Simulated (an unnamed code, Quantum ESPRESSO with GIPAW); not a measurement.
# K3SO4F: reducing one 17O shielding tensor by hand

A GIPAW calculation (PBEsol, plane-wave PAW, Quantum ESPRESSO with GIPAW in a patched development version; no macroscopic shape term) gives this shielding tensor, in ppm and Cartesian axes, for one O site of K3SO4F (atom 6; non-bridging on S; 4 neighbours; site symmetry 3m):

```
     61.09       41.95       41.95
     41.95       61.09       41.95
     41.95       41.95       61.09
```

The cell is the P-43m form of a database entry, atoms relaxed, static and at 0 K.

**Task.** Find the isotropic shielding, the principal values, span and skew, and the reduced anisotropy and asymmetry.

1. The isotropic value is a third of the trace: (61.09 + 61.09 + 61.09) / 3 = 61.1 ppm.

2. Line positions depend to first order on the symmetric part alone, (σ + σᵀ)/2, which here differs from the tensor by rounding at most. Less the isotropic value it is

```
      0.00       41.95       41.95
     41.95        0.00       41.95
     41.95       41.95        0.00
```

3. For this traceless matrix D, let p = tr(D²)/6 = 1760 and q = det(D)/2 = 73824. With φ = arccos(q / p^(3/2)) / 3 = 0.00°, the eigenvalues are 2√p cos(φ + 120°·m): 83.9, -41.9 and -42.0. So σ11 = 19.1, σ22 = 19.1 and σ33 = 145.0 ppm.

4. Span Ω = σ33 − σ11 = 125.9 ppm. Skew κ = 3(σ_iso − σ22)/Ω = 1.00.

5. In the Haeberlen order, zz is the value farthest from σ_iso (145.0), yy the nearest (19.1). The reduced anisotropy is σ_zz − σ_iso = 83.9 ppm and η = (σ_yy − σ_xx)/(σ_zz − σ_iso) = 0.00. η = 0 and κ = ±1 follow from the axis through the site.

6. From the shielding alone, a static powder pattern of a rigid site is 125.9 ppm wide, with its peak 125.9 ppm from the most shielded edge; the quadrupolar coupling of this nucleus reshapes it and can swamp it.

Measured cost of this study's runs, whether or not they are used above (PBEsol, K3SO4F, 9 atoms, k-mesh 3×3×3, cutoff 55 Ry), all on 4 MPI ranks of Arm Neoverse V2, shared host:

| program | run | wall time |
| --- | --- | --- |
| Quantum ESPRESSO's pw.x | SCF | 35 s |
| Quantum ESPRESSO's gipaw.x | NMR shieldings | 3.1 min |

Each time is that of one step. Some steps read the files of earlier runs, which need not all be listed here.

[Banner, clock, file and message-heading lines were taken out of the pw.x and gipaw.x logs.]

[Logs are printed without paths, hosts, clocks, repeated set-up lines and the standing remarks that a program may print on its own settings, such as how far it seeks lower states.]

[Hosts, paths, dates, database ids (printed as entryN), source tags and the programs' standing remarks are cut or masked in the printed files.]

[This study's Quantum ESPRESSO runs used a patched development version (8.0dev).]
